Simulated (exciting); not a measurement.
## KAsF6: the F K edge from the Bethe–Salpeter equation

Aim: the F K absorption edge of KAsF6 with the electron–hole interaction treated explicitly, and what each term of the kernel does.

Method: X-ray absorption, core-level Bethe-Salpeter equation, exchange and statically screened direct term, Tamm-Dancoff, all-electron LAPW+lo LDA, in exciting sodium.

## 1. Set-up

The structure is trigonal, space group R-3 (No. 148). The conventional cell has a = 7.348 Å, b = 7.348 Å, c = 7.274 Å, α = 90.00°, β = 90.00°, γ = 120.00°. Nearest to As lie 6 F at 1.71 Å. Nearest to K lie 12 F at 2.88 to 2.98 Å. Nearest to F lie 1 As at 1.71 Å and 2 K at 2.88 to 2.98 Å. Farther neighbours and most contacts between anions are not listed.

As a file:

```xyz
8
Lattice="3.6740 2.1212 2.4247 -3.6740 2.1212 2.4247 0.0000 -4.2424 2.4247" Properties=species:S:1:pos:R:3 pbc="T T T"
As    0.0000    0.0000    0.0000
K     0.0000    0.0000    3.6370
F     2.5578   -1.2990    3.8448
F    -2.4039   -1.5657    3.8448
F    -0.1540    2.8647    3.8448
F    -2.5578    1.2990    3.4292
F     2.4039    1.5657    3.4292
F     0.1540   -2.8647    3.4292
```

Differences between curves are given as r.m.s. difference over r.m.s. height.

## 2. Ground state

The species files are the program's own, with muffin-tin radii set in the input.

Contents of input.xml:

```
<input>
  <title>KAsF6</title>
  <structure speciespath="." autormt="false" epslat="1.0e-5">
    <crystal>
      <basevect>6.9428537806 4.0084584992 4.5819559427</basevect>
      <basevect>-6.9428537806 4.0084584992 4.5819559427</basevect>
      <basevect>0.0000000000 -8.0169169983 4.5819559427</basevect>
    </crystal>
    <species speciesfile="As.xml" rmt="1.819">
      <atom coord="0.0000000000 0.0000000000 0.0000000000"/>
    </species>
    <species speciesfile="K.xml" rmt="2.001">
      <atom coord="0.5000000000 0.5000000000 0.5000000000"/>
    </species>
    <species speciesfile="F.xml" rmt="1.319">
      <atom coord="0.7746030000 0.0784000000 0.7327000000"/>
      <atom coord="0.0784000000 0.7327000000 0.7746030000"/>
      <atom coord="0.7327000000 0.7746030000 0.0784000000"/>
      <atom coord="0.2253970000 0.9216000000 0.2673000000"/>
      <atom coord="0.9216000000 0.2673000000 0.2253970000"/>
      <atom coord="0.2673000000 0.2253970000 0.9216000000"/>
    </species>
  </structure>
  <groundstate do="fromscratch" xctype="LDA_PW" ngridk="3 3 3" rgkmax="6.5" gmaxvr="14" nempty="8" swidth="0.001" maxscl="100" epsengy="1e-5"/>
</input>
```

Run with:

```bash
$ OMP_NUM_THREADS=1 mpirun -n 4 exciting
```

The log of the run:

```text
EXCITING SODIUM started
********************************************************************************
* Ground-state run starting from atomic densities                              *
********************************************************************************
+ Starting initialization                                                      +
 Lattice vectors (cartesian) :
      6.9428537806      4.0084584992      4.5819559427
     -6.9428537806      4.0084584992      4.5819559427
      0.0000000000     -8.0169169983      4.5819559427
 Reciprocal lattice vectors (cartesian) :
      0.4524929882      0.2612469485      0.4570962987
     -0.4524929882      0.2612469485      0.4570962987
      0.0000000000     -0.5224938971      0.4570962987
 Unit cell volume                           :     765.0988863910
 Brillouin zone volume                      :       0.3242067370
 Species :    1 (As)
     parameters loaded from                 :    As.xml
     name                                   :    arsenic
     nuclear charge                         :     -33.00000000
     electronic charge                      :      33.00000000
     atomic mass                            :  136573.72190000
     muffin-tin radius                      :       1.81900000
     # of radial points in muffin-tin       :     350
     atomic positions (lattice) :
       1 :   0.00000000  0.00000000  0.00000000
 Species :    2 (K)
     parameters loaded from                 :    K.xml
     name                                   :    potassium
     nuclear charge                         :     -19.00000000
     electronic charge                      :      19.00000000
     atomic mass                            :   71271.84085000
     muffin-tin radius                      :       2.00100000
     # of radial points in muffin-tin       :     350
     atomic positions (lattice) :
       1 :   0.50000000  0.50000000  0.50000000
 Species :    3 (F)
     parameters loaded from                 :    F.xml
     name                                   :    fluorine
     nuclear charge                         :      -9.00000000
     electronic charge                      :       9.00000000
     atomic mass                            :   34631.97043000
     muffin-tin radius                      :       1.31900000
     # of radial points in muffin-tin       :     250
     atomic positions (lattice) :
       1 :   0.77460300  0.07840000  0.73270000
       2 :   0.07840000  0.73270000  0.77460300
       3 :   0.73270000  0.77460300  0.07840000
       4 :   0.22539700  0.92160000  0.26730000
       5 :   0.92160000  0.26730000  0.22539700
       6 :   0.26730000  0.22539700  0.92160000
 Total number of atoms per unit cell        :       8
 Spin treatment                             :    spin-unpolarised
 Number of Bravais lattice symmetries       :      12
 Number of crystal symmetries               :       6
 k-point grid                               :       3    3    3
 Total number of k-points                   :       6
 k-point set is reduced with crystal symmetries
 R^MT_min * |G+k|_max (rgkmax)              :       6.50000000
 Species with R^MT_min                      :       3 (F)
 Maximum |G+k| for APW functions            :       4.92797574
 Maximum |G| for potential and density      :      14.00000000
 G-vector grid sizes                        :      45    45    45
 Total number of G-vectors                  :   35487
 Maximum angular momentum used for
     APW functions                          :       8
     computing H and O matrix elements      :       8
     potential and density                  :       8
     inner part of muffin-tin               :       2
 Total nuclear charge                       :    -106.00000000
 Total electronic charge                    :     106.00000000
 Total core charge                          :      40.00000000
 Total valence charge                       :      66.00000000
 Number of empty states                     :       8
 Total number of valence states             :      42
 Maximum Hamiltonian size                   :    1607
 Maximum number of plane-waves              :    1555
 Total number of local-orbitals             :      52
 Exchange-correlation type                  :       3
     Perdew-Wang, Phys. Rev. B 45, 13244 (1992)
 Smearing scheme                            :    Gaussian
 Smearing width                             :       0.00100000
 Using multisecant Broyden potential mixing
+ Ending initialization                                                        +
********************************************************************************
* Groundstate module started                                                   *
********************************************************************************
 Output level for this task is set to normal
+ Self-consistent loop started                                                 +
 Density and potential initialised from atomic data
+ SCF iteration number :    1                                                  +
 Total energy                               :     -3453.15257254
 _______________________________________________________________
 Fermi energy                               :         0.02089373
 Kinetic energy                             :      3513.07368105
 Coulomb energy                             :     -6793.58492554
 Exchange energy                            :      -164.19149282
 Correlation energy                         :        -8.44983523
 DOS at Fermi energy (states/Ha/cell)       :         0.00000000
 Electron charges :
     core                                   :        40.00000000
     core leakage                           :         0.00519460
     valence                                :        66.00000000
     interstitial                           :        14.25632593
     charge in muffin-tin spheres :
                  atom     1    As          :        29.39288705
                  atom     2     K          :        16.86763354
                  atom     3     F          :         7.58052558
                  atom     4     F          :         7.58052558
                  atom     5     F          :         7.58052558
                  atom     6     F          :         7.58052558
                  atom     7     F          :         7.58052558
                  atom     8     F          :         7.58052558
     total charge in muffin-tins            :        91.74367407
     total charge                           :       106.00000000
 Estimated fundamental gap                  :         0.27927562
        valence-band maximum at    1      0.0000  0.0000  0.0000
     conduction-band minimum at    1      0.0000  0.0000  0.0000
[... further iterations ...]
| Convergence targets achieved. Performing final SCF iteration                 +
 Total energy                               :     -3455.01982602
 _______________________________________________________________
 Fermi energy                               :         0.05251319
 Kinetic energy                             :      3506.93684525
 Coulomb energy                             :     -6790.09801242
 Exchange energy                            :      -163.43879494
 Correlation energy                         :        -8.41986391
 DOS at Fermi energy (states/Ha/cell)       :         0.00000000
 Electron charges :
     core                                   :        40.00000000
     core leakage                           :         0.00499164
     valence                                :        66.00000000
     interstitial                           :        15.11718685
     charge in muffin-tin spheres :
                  atom     1    As          :        29.78103794
                  atom     2     K          :        16.89940119
                  atom     3     F          :         7.36706233
                  atom     4     F          :         7.36706233
                  atom     5     F          :         7.36706233
                  atom     6     F          :         7.36706233
                  atom     7     F          :         7.36706233
                  atom     8     F          :         7.36706233
     total charge in muffin-tins            :        90.88281315
     total charge                           :       106.00000000
 Estimated fundamental gap                  :         0.21336497
        valence-band maximum at    1      0.0000  0.0000  0.0000
     conduction-band minimum at    1      0.0000  0.0000  0.0000
+ Self-consistent loop stopped                                                 +
 STATE.OUT is written
********************************************************************************
* Groundstate module stopped                                                   *
********************************************************************************
 Total time spent (seconds)                 :       199.50
- CAUTION! Warnings have been written in file WARNING.OUT !                    -
| EXCITING SODIUM stopped                                                      =
```

Wall time 3.4 min (4 MPI ranks of Arm Neoverse V1, shared host).

The warnings file holds hints only, no warning.

The mesh shows a gap of 5.81 eV. Core levels (Dirac, from the valence top):

| atom | level | energy (eV) |
| --- | --- | --- |
| As | 2s1/2 | -1477.5 |
| As | 2p1/2 | -1320.8 |
| As | 2p3/2 | -1284.3 |
| As | 3s1/2 | -183.5 |
| As | 3p1/2 | -130.8 |
| As | 3p3/2 | -125.8 |
| K | 1s1/2 | -3501.0 |
| K | 2s1/2 | -342.1 |
| K | 2p1/2 | -271.8 |
| K | 2p3/2 | -268.9 |
| F | 1s1/2 | -647.6 |

## 3. A richer basis for the empty states

Each species file gets more local orbitals, built from u and its energy derivative at 0.15 Ha and u at 0.9 Ha.

input.xml is that of step 2.

Contents of SPECIES.xml, added lines:

```
<lo l="L">  <!-- L = 0, 1, 2 -->
  <wf matchingOrder="0" trialEnergy="0.1500" searchE="false"/>
  <wf matchingOrder="1" trialEnergy="0.1500" searchE="false"/>
  <wf matchingOrder="0" trialEnergy="0.9000" searchE="false"/>
</lo>
```

Run with:

```bash
$ OMP_NUM_THREADS=1 mpirun -n 4 exciting
```

The log of the run:

```text
EXCITING SODIUM started
********************************************************************************
* Ground-state run starting from atomic densities                              *
********************************************************************************
+ Starting initialization                                                      +
[... lattice and species ...]
 Spin treatment                             :    spin-unpolarised
 Number of Bravais lattice symmetries       :      12
[...]
+ Self-consistent loop stopped                                                 +
 STATE.OUT is written
********************************************************************************
* Groundstate module stopped                                                   *
********************************************************************************
 Total time spent (seconds)                 :       491.50
- CAUTION! Warnings have been written in file WARNING.OUT !                    -
| EXCITING SODIUM stopped                                                      =
[key lines of the parts left out:]
Total energy                               :     -3455.02381901
Fermi energy                               :         0.05321232
```

The job ended after 8.2 min (4 MPI ranks).

Against the first ground state the total energy moves by -14 meV an atom and the gap by 0.00 eV.

(Part 1 of 3 ends here.)

[Banner, clock and machine lines of the logs are left out without a mark of their own.]

[Logs are printed without paths, hosts, clocks, repeated set-up lines and the standing remarks that a program may print on its own settings, such as how far it seeks lower states.]

[Hosts, paths, dates, database ids (printed as entryN), source tags and the programs' standing remarks are cut or masked in the printed files.]
